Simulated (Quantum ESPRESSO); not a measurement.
# KF (Carobbiite): from Born charge to LO-TO splitting

How high does the longitudinal optical mode of KF (Carobbiite) lie, given the transverse one, the Born charge and ε∞?

Calculated with Quantum ESPRESSO 7.5; DFT PBE, scalar-relativistic, plane waves, PseudoDojo norm-conserving pseudopotentials.

**1. Set-up**

It takes space group Fm-3m (No. 225, cubic). Conventional cell: a = 5.416 Å, b = 5.416 Å, c = 5.416 Å, α = 90.00°, β = 90.00°, γ = 90.00°. Nearest to K lie 6 F at 2.71 Å. Nearest to F lie 6 K at 2.71 Å. Farther neighbours and most contacts between anions are not listed.

Structure file:

```cif
data_structure
_symmetry_space_group_name_H-M 'Fm-3m'
_symmetry_Int_Tables_number 225
_cell_length_a 5.4160
_cell_length_b 5.4160
_cell_length_c 5.4160
_cell_angle_alpha 90.000
_cell_angle_beta 90.000
_cell_angle_gamma 90.000
_cell_volume 158.87
loop_
_atom_site_label
_atom_site_type_symbol
_atom_site_symmetry_multiplicity
_atom_site_Wyckoff_symbol
_atom_site_fract_x
_atom_site_fract_y
_atom_site_fract_z
_atom_site_occupancy
K1 K 4 a 0.00000 0.00000 0.00000 1
F1 F 4 b 0.00000 0.50000 0.00000 1
```

This is the cell after its relaxation at this level of theory, not the database cell from which that began.

**2. What the response run gave**

A linear-response run on the relaxed cell, with the response to an electric field; only its zone-centre results are used. Cutoff 92 Ry, k mesh 8×8×8.

Output:

```text
[banners, grids, parts of the stress and lines that vanish by symmetry left out]
Program PHONON v.7.5
     Reading xml data from directory:

[...]
Exchange-correlation= PBE
                           (   1   4   3   4   0   0   0)
[...]
(   8 q-points):
[...]
kinetic-energy cut-off    =      92.0000  Ry
     charge density cut-off    =     368.0000  Ry
     convergence threshold     =      1.0E-18
[...]
Exchange-correlation= PBE
                           (   1   4   3   4   0   0   0)
[...]
q = (   0.0000000   0.0000000   0.0000000 )
     49 Sym.Ops. (with q -> -q+G )
     G cutoff =  488.2192  (  31951 G-vectors)     FFT grid: ( 45, 45, 45)
     number of k points=    29
[...]
Mode symmetry, O_h (m-3m)  point group:
[...]
Dielectric constant
[...]
End of electric fields calculation
          Dielectric constant in cartesian axis
          (       1.954830027       0.000000000      -0.000000000 )
          (       0.000000000       1.954830027       0.000000000 )
          (      -0.000000000      -0.000000000       1.954830027 )
          Effective charges (d Force / dE) in cartesian axis without acoustic sum rule applied (asr)
           atom    1  K     Mean Z*:        1.13352
      Ex  (        1.13352        0.00000       -0.00000 )
      Ey  (        0.00000        1.13352       -0.00000 )
      Ez  (       -0.00000       -0.00000        1.13352 )
           atom    2  F     Mean Z*:       -1.13358
      Ex  (       -1.13358       -0.00000        0.00000 )
      Ey  (       -0.00000       -1.13358       -0.00000 )
      Ez  (        0.00000       -0.00000       -1.13358 )
          Effective charges Sum: Mean:       -0.00006
[...]
Effective charges (d Force / dE) in cartesian axis with asr applied:
           atom    1  K     Mean Z*:        1.13355
[...]
atom    2  F     Mean Z*:       -1.13355
[...]
Representation #   1 modes #   1   2   3
[...]
End of self-consistent calculation
     Convergence has been achieved
     Representation #   2 modes #   4   5   6
[...]
End of self-consistent calculation
     Convergence has been achieved
[...]
Dielectric constant in cartesian axis
          (       1.954830027       0.000000000      -0.000000000 )
          (       0.000000000       1.954830027       0.000000000 )
          (      -0.000000000      -0.000000000       1.954830027 )
          Effective charges (d Force / dE) in cartesian axis without acoustic sum rule applied (asr)
           atom    1  K     Mean Z*:        1.13352
[...]
Mode symmetry, C_s (m)     point group:
[...]
q = (    0.530330086  -0.176776695   0.530330086 )
[...]
Mode symmetry, C_s (m)     point group:
     freq (   1-   1) =         96.4  [cm-1]   --> A''
     freq (   2-   2) =        122.7  [cm-1]   --> A'
     freq (   3-   3) =        155.4  [cm-1]   --> A'
     freq (   4-   4) =        164.5  [cm-1]   --> A''
     freq (   5-   5) =        172.8  [cm-1]   --> A'
     freq (   6-   6) =        218.9  [cm-1]   --> A'
[...]
Mode symmetry, C_2v (mm2)  point group:
[...]
q = (    0.353553391   0.000000000   0.353553391 )
[...]
Mode symmetry, C_2v (mm2)  point group:
     freq (   1-   1) =        102.8  [cm-1]   --> B_1  D_3  S_3
     freq (   2-   2) =        107.1  [cm-1]   --> B_2  D_4  S_4
     freq (   3-   3) =        152.4  [cm-1]   --> A_1  D_1  S_1
     freq (   4-   4) =        154.7  [cm-1]   --> B_1  D_3  S_3
     freq (   5-   5) =        175.0  [cm-1]   --> B_2  D_4  S_4
     freq (   6-   6) =        240.3  [cm-1]   --> A_1  D_1  S_1
[...]
Mode symmetry, D_4h(4/mmm) point group:
[...]
Convergence has been achieved
[...]
Convergence has been achieved
[...]
Convergence has been achieved
[...]
Convergence has been achieved
[...]
q = (    0.000000000  -0.707106781   0.000000000 )
[...]
freq (    5) =       5.171964 [THz] =     172.518158 [cm-1]
     freq (    6) =       5.778979 [THz] =     192.765993 [cm-1]
[...]
Mode symmetry, D_4h(4/mmm) point group:
     freq (   1-   2) =         91.0  [cm-1]   --> E_u  X_5' M_5'
     freq (   3-   3) =        163.0  [cm-1]   --> A_2u X_4' M_4'
     freq (   4-   5) =        172.5  [cm-1]   --> E_u  X_5' M_5'
     freq (   6-   6) =        192.8  [cm-1]   --> A_2u X_4' M_4'
[...]
Mode symmetry, D_2d (-42m) point group:
[...]
Representation #   1 mode #   1
[...]
Convergence has been achieved
     Representation #   2 mode #   2
[...]
Convergence has been achieved
     Representation #   3 modes #   3   4
[...]
End of self-consistent calculation
     Convergence has been achieved
     Representation #   4 modes #   5   6
[...]
End of self-consistent calculation
     Convergence has been achieved
[...]
q = (   -0.353553391  -0.707106781   0.000000000 )
[...]
freq (    1) =       3.811198 [THz] =     127.127896 [cm-1]
     freq (    2) =       4.058528 [THz] =     135.377925 [cm-1]
     freq (    3) =       4.058528 [THz] =     135.377925 [cm-1]
     freq (    4) =       5.410049 [THz] =     180.459801 [cm-1]
     freq (    5) =       5.422781 [THz] =     180.884501 [cm-1]
     freq (    6) =       5.422781 [THz] =     180.884501 [cm-1]
[...]
Mode symmetry, D_2d (-42m) point group:
     freq (   1-   1) =        127.1  [cm-1]   --> B_2  X_3  W_2
     freq (   2-   3) =        135.4  [cm-1]   --> E    X_5  W_3
     freq (   4-   4) =        180.5  [cm-1]   --> A_1  X_1  W_1
     freq (   5-   6) =        180.9  [cm-1]   --> E    X_5  W_3

   JOB DONE.
```

```csv
quantity,value
cell volume Ω (Å³),39.717
mass of K (u),39.098
mass of F (u),18.998
"Born charge of K, raw (e)",1.133
"Born charge of F, raw (e)",-1.134
ε∞,1.955
ω(TO) after the sum rule (cm⁻¹),164.9
```

**3. The calculation**

The charges must sum to zero over the cell; taking off their mean, 0.000 e, leaves Z* = 1.134 e on K. In the polar mode K moves against F, so the reduced mass is μ = 39.10 × 19.00 / 58.10 = 12.786 u.

A longitudinal wave builds up a field that adds to the restoring force: ω(LO)² = ω(TO)² + 4π Z*² / (μ Ω ε∞), in Hartree atomic units. With μ = 23307 electron masses and Ω = 268.02 bohr³ the second term is 1.3223e-06 Ha², or 63694 cm⁻² (1 Ha = 219474.6 cm⁻¹).

So ω(LO) = √(27179 + 63694) = 301.5 cm⁻¹, and by the Lyddane-Sachs-Teller relation ε₀ = ε∞ (ω(LO)/ω(TO))² = 6.54.

**4. Check against the program**

The analysis program adds the same non-analytic term to the full matrix, here for q along (1 0 0).

Output:

```text
[banner, memory and clock lines left out]
Program DYNMAT v.7.5

     Reading Dynamical Matrix from file x.dyn1
     ...Force constants read
     ...epsilon and Z* read

     Polarizability (A^3 units)
     multiply by 0.758566 for Clausius-Mossotti correction
         3.017830    0.000000   -0.000000
         0.000000    3.017830   -0.000000
        -0.000000    0.000000    3.017830

     IR activities are in (D/A)^2/amu units

# mode   [cm-1]    [THz]      IR
    1      0.00    0.0000    0.0000
    2      0.00    0.0000    0.0000
    3      0.00    0.0000    0.0000
    4    164.86    4.9423    2.3186
    5    164.86    4.9423    2.3186
    6    301.45    9.0372    2.3186
```

ε₀ comes from the program's run without a direction of q.

```csv
quantity,by hand,program
ω(LO) (cm⁻¹),301.5,301.4
ε₀,6.54,6.54
```

**5. What came out**

```json
{
 "TO mode": "164.9 cm⁻¹",
 "LO mode": "301.4 cm⁻¹",
 "static dielectric constant": "6.536"
}
```

**Reading.** The LO mode of KF (Carobbiite) lies at 301 cm⁻¹, 137 cm⁻¹ above the TO mode; the formula meets the program within 0.1 cm⁻¹, as it must for a cubic crystal with one polar mode. ω(LO)² − ω(TO)² goes with Z*²/ε∞: an error of 5 % in ε∞ would move the LO mode by 5.1 cm⁻¹, and semilocal functionals tend to overestimate ε∞. These are harmonic values at zero temperature, at the volume of this functional, for the structure held cubic; stability elsewhere in the zone is no part of this calculation.

Wall times in the study that this comes from, which may hold more runs than are used here (PBE, KF, 2 atoms, k-mesh 8×8×8, cutoff 92 Ry), on shared hosts:

| program | run | q-mesh | hardware | runs | wall time |
| --- | --- | --- | --- | --- | --- |
| Quantum ESPRESSO's pw.x | SCF | – | 4 MPI ranks of Arm Neoverse V2 | 1 | 6.6 s |
| Quantum ESPRESSO's ph.x | phonons by linear response | 4×4×4 | 4 MPI ranks of Arm Neoverse V2 | 1 | 41 min |
| Quantum ESPRESSO's dynmat.x | zone-centre modes, IR and Raman | – | 1 thread of Arm Neoverse V2 | 2 | 0.45 s each |

Each time is that of one step. Some steps read the files of earlier runs, which need not all be listed here.

[Host names and launcher messages were left out of these logs when they were recorded.]

[Logs are printed without paths, hosts, clocks, repeated set-up lines and the standing remarks that a program may print on its own settings, such as how far it seeks lower states.]

[Hosts, paths, dates, database ids (printed as entryN), source tags and the programs' standing remarks are cut or masked in the printed files.]
